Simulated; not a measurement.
## P (layers cut from the bulk crystal): band edges against the vacuum level

Wanted: ionisation potential and electron affinity of P (layers cut from the bulk crystal) from density functionals and G0W0.

Calculated with an electronic-structure code; density functionals and G0W0, plane waves, PAW, Coulomb interaction cut off across the vacuum.

Report form: the programs' logs are mostly left out.

### Step 1. Set-up

The cell holds 4 atoms: 4 P. Cell: a = 4.439 Å, b = 3.297 Å, c = 27.400 Å, α = 90.0°, β = 90.0°, γ = 90.0°. It derives from P. Vacuum lies along c.

The structure was relaxed with PBE-D3(BJ). The runs that relaxed it are not among those shown. The default PAW set here is soft_2. Its files were made with PBE. The Coulomb interaction is cut off across the vacuum.

### Step 2. PBE, 4×6×1 mesh

Levels along a band path, at the cheap level, show where the edges lie and whether the meshes to come will hold them.

This step: DFT, PBE, plane waves, PAW.

input.yaml reads:

```yaml
crystal:
  lattice:
    - [4.4390622987, 0.0, 0.0]
    - [0.0, 3.2970572555, 0.0]
    - [0.0, 0.0, 27.4]
  atoms:
    - { symbol: P, position: [0.4175124655, 0.3983795, 0.4612794121] }
    - { symbol: P, position: [0.0824875345, 0.8983795, 0.4612794121] }
    - { symbol: P, position: [0.9175124655, 0.8983795, 0.5387205879] }
    - { symbol: P, position: [0.5824875345, 0.3983795, 0.5387205879] }
  periodic: [true, true, false]
kpoints:
  mp_grid: { grid: [4, 6, 1] }
  band_path:
    path: [[0, 0, 0], [0.5, 0, 0], [0.5, 0.5, 0], [0, 0.5, 0], [0, 0, 0]]
    npoints: 10
hamiltonian:
  xc: pbe
scf:
  occupations: { method: fermi_dirac, width: 0.02 }
  n_extra_bands: 5
output:
  eigenvalues: true
  write_density: true
  write_potential: true
  elf: true
  volumetric_format: npy
```

On the command line:

```
$ dft run input.yaml --threads 2 --pin off --max-ram 92160MiB --backend cuda --events-out ev --progress --plain --runs-dir out --devices 1 --max-vram 13GiB  # rebuilt from the run's record
```

Elapsed: 3.4 s, on 1 × NVIDIA H100 80GB HBM3 (shared by 6 runs) with 2 threads of AMD EPYC 7R13 (Zen 3), shared host; peak memory 1 GiB.

This step gave:

| Property | Result |
| --- | --- |
| filled bands | 10 |
| gap | 0.7338 eV |
| valence top at | k = (0.000, 0.050, 0.000) |
| conduction bottom at | Γ |
| least direct gap | 0.7351 eV |
| cell height | 27.4 Å |
| thickness between outer atoms | 2.122 Å |
| ionisation potential (top face) | 4.909 eV |
| electron affinity (top face) | 4.175 eV |

The gap is indirect, with the least direct gap 0.001 eV higher.

Table of planar mean of the electrostatic potential energy by height above the sheet's middle:

height above the sheet's middle (Å), planar mean of the electrostatic potential energy (eV) and a bar from the least value:
```
       -5        0.0 ##############################
       -4        0.0 ##############################
       -3       -0.2 ##############################
       -2       -3.6 #########################
       -1      -20.3 
        0       -5.3 ######################
        1      -20.3 
        2       -3.6 #########################
        3       -0.2 ##############################
        4        0.0 ##############################
        5        0.0 ##############################
```

### Step 3. r2SCAN, 6×8×1 mesh

The meta-GGA depends on the orbitals through the kinetic-energy density, which usually opens the gap somewhat.

This step: DFT, r2SCAN, plane waves, PAW.

input.yaml, the sections that differ from step 2:

```yaml
kpoints:
  mp_grid: { grid: [6, 8, 1] }
  band_path:
    path:
      - [0.0, 0.0, 0.0]
      - [0.5, 0.0, 0.0]
      - [0.5, 0.5, 0.0]
      - [0.0, 0.5, 0.0]
      - [0.0, 0.05, 0.0]
    npoints: 1
hamiltonian:
  xc: r2scan
scf:
  occupations: { method: fixed }
  n_extra_bands: 5
# crystal, output: as in step 2
```

It took 6.3 s on 1 × NVIDIA H100 80GB HBM3 (shared by 6 runs) with 2 threads; peak memory 1.5 GiB; 7.2 s of CPU time.

Numbers from this step:

```
gap                             : 0.9024 eV
valence top at                  : k = (0.000, 0.050, 0.000)
conduction bottom at            : Γ
least direct gap                : 0.9026 eV
cell height                     : 27.40 Å
thickness between outer atoms   : 2.122 Å
ionisation potential (top face) : 5.088 eV
electron affinity (top face)    : 4.185 eV
```

The gap stands +0.17 eV against PBE.

### Step 4. HSE06, 4×6×1 mesh

The screened hybrid is the usual rung above semilocal functionals: a quarter of exact exchange, cut off beyond a few ångström.

This step: DFT, HSE06, plane waves, PAW.

input.yaml, as its differences from that of step 3:

```diff
@@ -12,3 +12,3 @@
 kpoints:
-  mp_grid: { grid: [6, 8, 1] }
+  mp_grid: { grid: [4, 6, 1] }
   band_path:
@@ -22,3 +22,3 @@
 hamiltonian:
-  xc: r2scan
+  xc: hse06
 scf:
@@ -26,7 +26,4 @@
   n_extra_bands: 5
+  convergence: { dr2_threshold: 1.0e-10 }
 output:
   eigenvalues: true
-  write_density: true
-  write_potential: true
-  elf: true
-  volumetric_format: npy
```

Elapsed: 17 s, on 1 × NVIDIA H100 80GB HBM3 (shared by 6 runs) with 2 threads; peak memory 1.8 GiB; 19 s of CPU time.

This step gave:

```
gap                             : 1.410 eV
valence top at                  : Γ
conduction bottom at            : Γ
least direct gap                : 1.410 eV
ionisation potential (top face) : 5.350 eV
electron affinity (top face)    : 3.941 eV
```

The gap stands +0.68 eV against PBE.

### Step 5. PBE0, 4×6×1 mesh

PBE0 keeps its quarter of exact exchange at all distances, which suits crystals with ε∞ near 4 best.

This step: DFT, PBE0, plane waves, PAW.

input.yaml, as its differences from that of step 4:

```diff
@@ -22,3 +22,3 @@
 hamiltonian:
-  xc: hse06
+  xc: pbe0
 scf:
@@ -26,3 +26,2 @@
   n_extra_bands: 5
-  convergence: { dr2_threshold: 1.0e-10 }
 output:
```

The job ended after 32 s (1 × NVIDIA H100 80GB HBM3 (shared by 6 runs) with 2 threads; peak memory 1.8 GiB).

This step gave:

```
gap                             : 2.096 eV
valence top at                  : Γ
conduction bottom at            : Γ
least direct gap                : 2.096 eV
ionisation potential (top face) : 5.698 eV
electron affinity (top face)    : 3.602 eV
```

The gap stands +1.36 eV against PBE.

### Step 6. G0W0@PBE, 117 bands, 6×8×1 mesh

G0W0 replaces the xc potential by the self-energy, built once from these orbitals. Only a window of levels is corrected, while the sums run over the empty bands that the input names.

This step: G0W0 on PBE, plane waves, PAW.

input.yaml, as its differences from that of step 5:

```diff
@@ -12,17 +12,12 @@
 kpoints:
-  mp_grid: { grid: [4, 6, 1] }
-  band_path:
-    path:
-      - [0.0, 0.0, 0.0]
-      - [0.5, 0.0, 0.0]
-      - [0.5, 0.5, 0.0]
-      - [0.0, 0.5, 0.0]
-      - [0.0, 0.05, 0.0]
-    npoints: 1
+  mp_grid: { grid: [6, 8, 1] }
 hamiltonian:
-  xc: pbe0
+  xc: pbe
 scf:
   occupations: { method: fixed }
-  n_extra_bands: 5
-output:
-  eigenvalues: true
+gw:
+  n_empty_bands: 107
+  ecut_chi: 24.0
+  qp_bands: [v2, c2]
+  qp_kpoints: band_edges
+  screening: { model: contour_deformation }
```

Wall time 23 s (1 × NVIDIA H100 80GB HBM3 (shared by 6 runs) with 2 threads); peak memory 1.5 GiB.

This step gave:

| Item | Value |
| --- | --- |
| bands summed | 117 |
| plane waves in the screening matrix | 117 |
| G0W0 gap on the mesh | 1.430 eV |
| k of the valence top | 0, 0, 0 |
| k of the conduction bottom | 0, 0.125, 0 |
| starting gap on the mesh | 0.7369 eV |
| least direct G0W0 gap on the computed points | 1.439 eV |

The gap on the mesh goes from 0.74 eV to 1.43 eV, a correction of +0.69 eV, though a band edge has moved to another state. The program marks an edge row as in doubt.

### Step 7. G0W0@PBE, 312 bands, 6×8×1 mesh

Bands and screening cutoff are moved together, since each hides the error of the other.

input.yaml, as its differences from that of step 6:

```diff
@@ -18,4 +18,4 @@
 gw:
-  n_empty_bands: 107
-  ecut_chi: 24.0
+  n_empty_bands: 302
+  ecut_chi: 48.0
   qp_bands: [v2, c2]
```

Wall time 53 s (1 × NVIDIA H100 80GB HBM3 (shared by 6 runs) with 2 threads); peak memory 2.2 GiB.

This step gave:

* bands summed: 312
* plane waves in the screening matrix: 309
* G0W0 gap on the mesh: 1.397 eV
* k of the valence top: 0, 0, 0
* k of the conduction bottom: 0, 0, 0
* starting gap on the mesh: 0.7369 eV
* least direct G0W0 gap on the computed points: 1.397 eV

Against the run with 6×8×1 mesh, 107 empty bands, screening to 24 eV, the gap moves by −0.03 eV.

### Step 8. G0W0@PBE, 661 bands, 6×8×1 mesh

input.yaml, as its differences from that of step 7:

```diff
@@ -17,5 +17,6 @@
   occupations: { method: fixed }
+  convergence: { dr2_threshold: 1.0e-10 }
 gw:
-  n_empty_bands: 302
-  ecut_chi: 48.0
+  n_empty_bands: 651
+  ecut_chi: 80.0
   qp_bands: [v2, c2]
```

Elapsed: 47 s, on 1 × NVIDIA H100 80GB HBM3 (shared by 6 runs) with 2 threads; peak memory 4.1 GiB; 79 s of CPU time.

This step gave:

```
bands summed                                 : 661
plane waves in the screening matrix          : 653
G0W0 gap on the mesh                         : 1.511 eV
k of the valence top                         : 0, 0, 0
k of the conduction bottom                   : 0, 0, 0
starting gap on the mesh                     : 0.7369 eV
least direct G0W0 gap on the computed points : 1.511 eV
```

Against the run with 6×8×1 mesh, 302 empty bands, screening to 48 eV, the gap moves by +0.11 eV.

### Step 9. G0W0@PBE, 1207 bands, 6×8×1 mesh

input.yaml, as its differences from that of step 8:

```diff
@@ -17,6 +17,5 @@
   occupations: { method: fixed }
-  convergence: { dr2_threshold: 1.0e-10 }
 gw:
-  n_empty_bands: 651
-  ecut_chi: 80.0
+  n_empty_bands: 1197
+  ecut_chi: 120.0
   qp_bands: [v2, c2]
```

The job ended after 1.8 min (1 × NVIDIA H100 80GB HBM3 (shared by 6 runs) with 2 threads; peak memory 8.3 GiB; 3.1 min of CPU time).

This step gave:

* bands summed: 1207
* plane waves in the screening matrix: 1143
* G0W0 gap on the mesh: 1.553 eV
* k of the valence top: 0, 0, 0
* k of the conduction bottom: 0, 0, 0
* starting gap on the mesh: 0.7369 eV
* least direct G0W0 gap on the computed points: 1.553 eV

Against the run with 6×8×1 mesh, 651 empty bands, screening to 80 eV, the gap moves by +0.04 eV.

### Step 10. Edges on one scale

Energies in eV below the vacuum level of the top face. Times are wall times on 1 × NVIDIA H100 80GB HBM3 (shared by 6 runs) with 2 threads of AMD EPYC 7R13 (Zen 3), shared host, good to a factor of about two.

```
               level   mesh  ionisation potential  electron affinity  difference     time
                 PBE  4×6×1                  4.91               4.18        0.73    3.4 s
              r2SCAN  6×8×1                  5.09               4.19        0.90    6.3 s
               HSE06  4×6×1                  5.35               3.94        1.41     17 s
                PBE0  4×6×1                  5.70               3.60        2.10     32 s
 G0W0@PBE, 117 bands  6×8×1                  4.78               3.35        1.43     23 s
 G0W0@PBE, 312 bands  6×8×1                  5.08               3.68        1.40     53 s
 G0W0@PBE, 661 bands  6×8×1                  5.32               3.81        1.51     47 s
G0W0@PBE, 1207 bands  6×8×1                  5.45               3.90        1.55  1.8 min
```

### Step 11. What came out

| Item | Value |
| --- | --- |
| PBE | IP 4.91 eV, EA 4.18 eV |
| r2SCAN | IP 5.09 eV, EA 4.19 eV |
| HSE06 | IP 5.35 eV, EA 3.94 eV |
| PBE0 | IP 5.70 eV, EA 3.60 eV |
| G0W0@PBE, 1207 bands (short of the band limit) | IP 5.45 eV, EA 3.90 eV |
| estimated G0W0 limit | IP 5.61 eV, EA 4.01 eV |
| known limits | not at the basis limit; coarse mesh for a sheet |

In words: From 117 to 1207 bands the ionisation potential grows by +0.68 eV while the gap changes by +0.12 eV. A line in one over the bands estimates limits of 5.61 eV and 4.01 eV; the pair below gives 5.53 eV for the first, so the estimate is still climbing and is likely low. Against PBE, G0W0 at that limit moves the valence edge by −0.70 eV and the conduction edge by +0.17 eV. Absolute G0W0 levels, the valence edge above all, usually converge more slowly with bands than the gap, and all values hold for this one mesh. The mesh in the plane is coarse for a sheet; gap and any exciton binding can still move on denser ones. The program marks a band-edge row as in doubt, so the gap is less sure than its digits.

[Paths, hosts, dates, memory and timing lines, banners, echoed tables and standing remarks are left out of the program output.]

[Logs are printed without paths, hosts, clocks, repeated set-up lines and the standing remarks that a program may print on its own settings, such as how far it seeks lower states.]

[Runs of the session that timed out or met a known fault of the program may be left out.]

[Cells called generated may have been cut or substituted from an entry of the Crystallography Open Database or the Materials Project.]

[Hosts, paths, dates, database ids (printed as entryN), source tags and the programs' standing remarks are cut or masked in the printed files.]
